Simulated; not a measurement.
## ZrO2 (P2_1/c): converging the G0W0 gap

Wanted: a G0W0 gap for ZrO2 (P2_1/c) that is converged in bands and cutoff, or an estimate of the limit.

Calculated with an electronic-structure code; G0W0 on r2SCAN, plane waves, PAW.

Report form: the programs' logs are mostly left out.

**1. Starting point**

The structure is monoclinic, space group P2_1/c (No. 14). The conventional cell has a = 5.149 Å, b = 5.202 Å, c = 5.323 Å, α = 90.00°, β = 99.16°, γ = 90.00°. Zr has 7 O at 2.05 to 2.27 Å nearest. O has 4 Zr at 2.15 to 2.27 Å nearest. Nearest to O lie 3 Zr at 2.05 to 2.16 Å. Farther neighbours and most contacts between anions are not listed.

The cell and positions come from the Crystallography Open Database and are kept as given unless a step says otherwise. The default PAW set here is soft_2. Its files were made with PBE.

**2. 126 empty bands, screening to 54 eV**

Now the one-shot GW correction: screening in the RPA, then the self-energy of the levels asked for.

The input, input.yaml:

```yaml
crystal:
  lattice:
    - [5.1487, 0.0, 0.0]
    - [0.0, 5.2023, 0.0]
    - [-0.8477618041, 0.0, 5.2551587544]
  atoms:
    - { symbol: Zr, position: [0.2762, 0.0397, 0.209] }
    - { symbol: Zr, position: [0.7238, 0.5397, 0.291] }
    - { symbol: Zr, position: [0.7238, 0.9603, 0.791] }
    - { symbol: Zr, position: [0.2762, 0.4603, 0.709] }
    - { symbol: O, position: [0.449, 0.7559, 0.4792] }
    - { symbol: O, position: [0.551, 0.2559, 0.0208] }
    - { symbol: O, position: [0.551, 0.2441, 0.5208] }
    - { symbol: O, position: [0.449, 0.7441, 0.9792] }
    - { symbol: O, position: [0.0694, 0.3315, 0.3463] }
    - { symbol: O, position: [0.9306, 0.8315, 0.1537] }
    - { symbol: O, position: [0.9306, 0.6685, 0.6537] }
    - { symbol: O, position: [0.0694, 0.1685, 0.8463] }
kpoints:
  mp_grid: { grid: [4, 4, 4] }
hamiltonian:
  xc: r2scan
scf:
  occupations: { method: fixed }
gw:
  n_empty_bands: 126
  ecut_chi: 54
  qp_bands: [v4, c4]
  qp_kpoints: band_edges
  screening: { model: contour_deformation }
```

Started as:

```console
$ dft run input.yaml --threads 3 --pin off --max-ram 92160MiB --backend cuda --events-out ev --progress --plain --runs-dir out --devices 1 --max-vram 13GiB
```

Wall time 55 s (1 × NVIDIA H100 80GB HBM3 (shared by 6 runs) with 3 threads of AMD EPYC 7R13 (Zen 3), shared host); peak memory 1.7 GiB; 69 s of CPU time.

This step gave:

| Quantity | Value |
| --- | --- |
| bands summed | 174 |
| RPA ε∞ on this mesh (eigenvalues) | 4.382, 4.743, 4.760 |
| plane waves in the screening matrix | 119 |
| q-points in the mesh | 64 |
| G0W0 gap on the mesh | 5.390 eV |
| k of the valence top | 0, 0, 0 |
| k of the conduction bottom | -0.5, 0, 0 |
| starting gap on the mesh | 4.165 eV |
| Z at the valence top | 0.7718 |
| Z at the conduction bottom | 0.8189 |
| least direct G0W0 gap on the computed points | 5.473 eV |

The gap on the mesh goes from 4.17 eV to 5.39 eV, a correction of +1.22 eV. Between the two edge states, bare exchange in place of the xc potential would open the gap by 10.40 eV, and correlation takes back 9.17 eV.

**3. 358 empty bands, screening to 108 eV**

Another rung: the empty bands reach about as high as the screening cutoff, so the two stay in balance.

input.yaml, as its differences from that of step 2:

```diff
@@ -25,4 +25,4 @@
 gw:
-  n_empty_bands: 126
-  ecut_chi: 54
+  n_empty_bands: 358
+  ecut_chi: 108
   qp_bands: [v4, c4]
```

Run time: 1.8 min. Hardware: 1 × NVIDIA H100 80GB HBM3 (shared by 6 runs) with 3 threads; peak memory 2.6 GiB; 3.1 min of CPU time.

Numbers from this step:

```yaml
bands_summed: 406
rpa_eps_infinity_on_this_mesh_eigenvalues: 4.323, 4.685, 4.698
plane_waves_in_the_screening_matrix: 363
q_points_in_the_mesh: 64
g0w0_gap_on_the_mesh: 5.255 eV
k_of_the_valence_top: 0, 0, 0
k_of_the_conduction_bottom: -0.5, 0, 0
starting_gap_on_the_mesh: 4.165 eV
z_at_the_valence_top: 0.7632
z_at_the_conduction_bottom: 0.8139
least_direct_g0w0_gap_on_the_computed_points: 5.337 eV
```

Against the run with 4×4×4 mesh, 126 empty bands, screening to 54 eV, the gap moves by −0.13 eV.

**4. 771 empty bands, screening to 180 eV**

input.yaml, as its differences from that of step 3:

```diff
@@ -25,4 +25,4 @@
 gw:
-  n_empty_bands: 358
-  ecut_chi: 108
+  n_empty_bands: 771
+  ecut_chi: 180.0
   qp_bands: [v4, c4]
```

It took 2.9 min on 1 × NVIDIA H100 80GB HBM3 (shared by 6 runs) with 3 threads; peak memory 5.2 GiB; 5.2 min of CPU time.

Numbers from this step:

| Item | Value |
| --- | --- |
| bands summed | 819 |
| RPA ε∞ on this mesh (eigenvalues) | 4.300, 4.653, 4.675 |
| plane waves in the screening matrix | 771 |
| G0W0 gap on the mesh | 5.343 eV |
| k of the valence top | 0, 0, 0 |
| k of the conduction bottom | -0.5, 0, 0 |
| starting gap on the mesh | 4.165 eV |
| least direct G0W0 gap on the computed points | 5.422 eV |

Against the run with 4×4×4 mesh, 358 empty bands, screening to 108 eV, the gap moves by +0.09 eV.

**5. Changing the k mesh: 2×2×2 mesh, 358 empty bands, screening to 108 eV**

Only the mesh changes. It samples the long-range screening, which converges on its own terms. Bands and cutoff differ from the step before, so it is read against an earlier run that matches them.

input.yaml, as its differences from that of step 4:

```diff
@@ -19,3 +19,3 @@
 kpoints:
-  mp_grid: { grid: [4, 4, 4] }
+  mp_grid: { grid: [2, 2, 2] }
 hamiltonian:
@@ -25,4 +25,4 @@
 gw:
-  n_empty_bands: 771
-  ecut_chi: 180.0
+  n_empty_bands: 358
+  ecut_chi: 108
   qp_bands: [v4, c4]
```

Elapsed: 25 s, on 1 × NVIDIA H100 80GB HBM3 (shared by 6 runs) with 3 threads; peak memory 1.6 GiB.

Numbers from this step:

```yaml
bands_summed: 406
rpa_eps_infinity_on_this_mesh_eigenvalues: 4.379, 4.708, 4.736
plane_waves_in_the_screening_matrix: 363
g0w0_gap_on_the_mesh: 5.253 eV
k_of_the_valence_top: 0, 0, 0
k_of_the_conduction_bottom: -0.5, 0, 0
starting_gap_on_the_mesh: 4.162 eV
least_direct_g0w0_gap_on_the_computed_points: 5.336 eV
```

Against the run with 4×4×4 mesh, 358 empty bands, screening to 108 eV, the gap moves by −0.002 eV.

**6. Changing the frequency model: 4×4×4 mesh, 771 empty bands, screening to 180 eV, plasmon pole**

A plasmon pole stands in for the full frequency dependence of the screening; this run shows what that costs in accuracy. Bands and cutoff differ from the step before, so it is read against an earlier run that matches them.

input.yaml, as its differences from that of step 5:

```diff
@@ -19,3 +19,3 @@
 kpoints:
-  mp_grid: { grid: [2, 2, 2] }
+  mp_grid: { grid: [4, 4, 4] }
 hamiltonian:
@@ -25,6 +25,6 @@
 gw:
-  n_empty_bands: 358
-  ecut_chi: 108
+  n_empty_bands: 771
+  ecut_chi: 180.0
   qp_bands: [v4, c4]
   qp_kpoints: band_edges
-  screening: { model: contour_deformation }
+  screening: { model: godby_needs }
```

Elapsed: 6.5 min, on 1 × NVIDIA H100 80GB HBM3 (shared by 6 runs) with 3 threads; peak memory 9 GiB; 14 min of CPU time.

This step gave:

* bands summed: 819
* plasmon-pole fit frequency: 30.67 eV
* RPA ε∞ on this mesh (eigenvalues): 4.300, 4.653, 4.675
* plane waves in the screening matrix: 771
* G0W0 gap on the mesh: 5.286 eV
* k of the valence top: 0, 0, 0
* k of the conduction bottom: -0.5, 0, 0
* starting gap on the mesh: 4.165 eV
* least direct G0W0 gap on the computed points: 5.369 eV

Against the run with 4×4×4 mesh, 771 empty bands, screening to 180 eV, the gap moves by −0.06 eV.

**7. Changing the files and raising the bands: 4×4×4 mesh, 1144 empty bands, screening to 234 eV, hard PAW files**

Other atomic data (hard PAW) test the pseudisation: the cutoff goes from 500 to 1050 eV, with the same valence electrons. Bands and screening cutoff change too, so the step is no clean test of the files.

input.yaml, as its differences from that of step 6:

```diff
@@ -22,2 +22,3 @@
   xc: r2scan
+  pseudopotentials: { kind: paw, source: dft }
 scf:
@@ -25,6 +26,6 @@
 gw:
-  n_empty_bands: 771
-  ecut_chi: 180.0
+  n_empty_bands: 1144
+  ecut_chi: 234.0
   qp_bands: [v4, c4]
   qp_kpoints: band_edges
-  screening: { model: godby_needs }
+  screening: { model: contour_deformation }
```

The job ended after 13 min (1 × NVIDIA H100 80GB HBM3 (shared by 6 runs) with 3 threads; peak memory 13 GiB; 25 min of CPU time).

This step gave:

- bands summed: 1192
- RPA ε∞ on this mesh (eigenvalues): 4.296, 4.647, 4.667
- plane waves in the screening matrix: 1157
- G0W0 gap on the mesh: 5.396 eV
- k of the valence top: 0, 0, 0
- k of the conduction bottom: -0.5, 0, 0
- starting gap on the mesh: 4.163 eV
- least direct G0W0 gap on the computed points: 5.473 eV

Against the run with 4×4×4 mesh, 771 empty bands, screening to 180 eV, the gap moves by +0.05 eV.

**8. Convergence and cost**

Times are wall times on 1 × NVIDIA H100 80GB HBM3 (shared by 6 runs) with 3 threads of AMD EPYC 7R13 (Zen 3), shared host, good to a factor of about two.

| mesh | files | frequency | bands summed | cutoff (eV) | start (eV) | G0W0 (eV) | time | host memory (GiB) |
| --- | --- | --- | --- | --- | --- | --- | --- | --- |
| 4×4×4 | default PAW | contour deformation | 174 | 54 | 4.165 | 5.390 | 55 s | 1.7 |
| 4×4×4 | default PAW | contour deformation | 406 | 108 | 4.165 | 5.255 | 1.8 min | 2.6 |
| 4×4×4 | default PAW | contour deformation | 819 | 180 | 4.165 | 5.343 | 2.9 min | 5.2 |
| 2×2×2 | default PAW | contour deformation | 406 | 108 | 4.162 | 5.253 | 25 s | 1.6 |
| 4×4×4 | default PAW | plasmon pole | 819 | 180 | 4.165 | 5.286 | 6.5 min | 9.0 |
| 4×4×4 | hard PAW | contour deformation | 1192 | 234 | 4.163 | 5.396 | 13 min | 13 |

The parts of the quasiparticle energy at the two band edges (eV; QP = start + Σx + Σc − Vxc):

| run | edge | start | Σx | Σc | Vxc | Z | QP |
| --- | --- | --- | --- | --- | --- | --- | --- |
| 174 bands | valence top | 10.20 | -25.79 | 4.82 | -21.06 | 0.77 | 10.28 |
| 174 bands | conduction bottom | 14.36 | -10.93 | -4.36 | -16.59 | 0.82 | 15.67 |
| 406 bands | valence top | 10.20 | -25.79 | 4.56 | -21.06 | 0.76 | 10.03 |
| 406 bands | conduction bottom | 14.36 | -10.93 | -4.74 | -16.59 | 0.81 | 15.28 |
| 819 bands | valence top | 10.20 | -25.79 | 4.31 | -21.06 | 0.76 | 9.77 |
| 819 bands | conduction bottom | 14.36 | -10.93 | -4.91 | -16.59 | 0.81 | 15.12 |

**9. Summary of results**

| Quantity | Value |
| --- | --- |
| 174 bands, 54 eV | 5.390 eV |
| 406 bands, 108 eV | 5.255 eV |
| 819 bands, 180 eV | 5.343 eV |
| mesh and start | 4×4×4, r2SCAN |

**Reading.** From 174 to 819 bands the gap moves by −0.05 eV while the time grows 3.2-fold. Σc changes by −0.51 eV at the valence top and −0.55 eV at the conduction bottom, so the levels themselves move more than the gap between them. The gap turns back along the series, so no limit is drawn from it. On the 2×2×2 mesh in place of 4×4×4 the gap differs by −0.002 eV, of which −0.003 eV is already in the start. The plasmon-pole model gives −0.06 eV against contour deformation, 5 % of the correction, and saved no time in this program. With hard PAW files and 1192 bands the gap is 5.40 eV. The many-body steps are scalar-relativistic: spin-orbit coupling is not in them.

[Paths, hosts, dates, memory and timing lines, banners, echoed tables and standing remarks are left out of the program output.]

[Logs are printed without paths, hosts, clocks, repeated set-up lines and the standing remarks that a program may print on its own settings, such as how far it seeks lower states.]

[Runs of the session that timed out or met a known fault of the program may be left out.]

[Cells called generated may have been cut or substituted from an entry of the Crystallography Open Database or the Materials Project.]

[Hosts, paths, dates, database ids (printed as entryN), source tags and the programs' standing remarks are cut or masked in the printed files.]
